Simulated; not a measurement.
Records of electronic-structure calculations. Some values are withheld and marked by numbers in brackets.

```
! title: Magnetic state of Cr2O3 (Eskolaite) from several starts
! method: PBEsol with U = 3.5 eV on Cr d; plane-wave spin-polarised DFT, collinear, default PAW files, self-consistent single point (and 2 further levels or steps)
! program: unnamed code
! settings of one run: cutoff 420 eV, 8×8×8 k-mesh, Fermi-Dirac occupations, smearing width 0.05 eV, start orbitals atoms, PAW set soft 2
! cost: 7 runs, 34 min in all on 8 threads of Arm Neoverse V1, shared host (the runs of this entry)
! notes: In doubt: warnings of the run leave room for a lower electronic state (in some of the runs), so energies may not be the lowest and differences between runs may mislead. Functional: PBEsol with U = 3.5 eV on Cr d. The cell is a database entry; whether it is the phase that this substance takes at low temperature was not checked, so the results belong to this structure alone. The couplings rank the orders otherwise than the self-consistent runs; why was not tested.
! lowest state found: antiferromagnetic (initial antiferro +−−+)
! largest site moment in that state: [1]
! net moment a cell in that state: 0 μB
! next state: antiferromagnetic, 33.5 meV a magnetic atom higher
CELL_PARAMETERS angstrom
2.47850 1.43096 4.53077
-2.47850 1.43096 4.53077
0.00000 -2.86193 4.53077
ATOMIC_POSITIONS crystal
Cr 0.34748 0.34748 0.34748
Cr 0.15252 0.15252 0.15252
Cr 0.65252 0.65252 0.65252
Cr 0.84748 0.84748 0.84748
O 0.55580 0.94420 0.25000
O 0.25000 0.55580 0.94420
O 0.94420 0.25000 0.55580
O 0.44420 0.05580 0.75000
O 0.75000 0.44420 0.05580
O 0.05580 0.75000 0.44420
```

**Question.** What are the withheld values?

[1] largest site moment in that state (Cr2O3 (Eskolaite)): 2.40 μB. Of the runs that finished, the antiferromagnetic state from the start «antiferro +−−+» lies lowest, with moments up to 2.40 μB, 34 meV a magnetic atom below the next, another antiferromagnetic state.

[Logs and program files are shortened in this print: banners, set-up blocks, solver, clock and traceback lines can be left out without a mark of their own.]

[Logs are printed without paths, hosts, clocks, repeated set-up lines and the standing remarks that a program may print on its own settings, such as how far it seeks lower states.]

[Hosts, paths, dates, database ids (printed as entryN), source tags and the programs' standing remarks are cut or masked in the printed files.]

[Where a cell is said to come from a database of computed structures, the database is the Materials Project.]
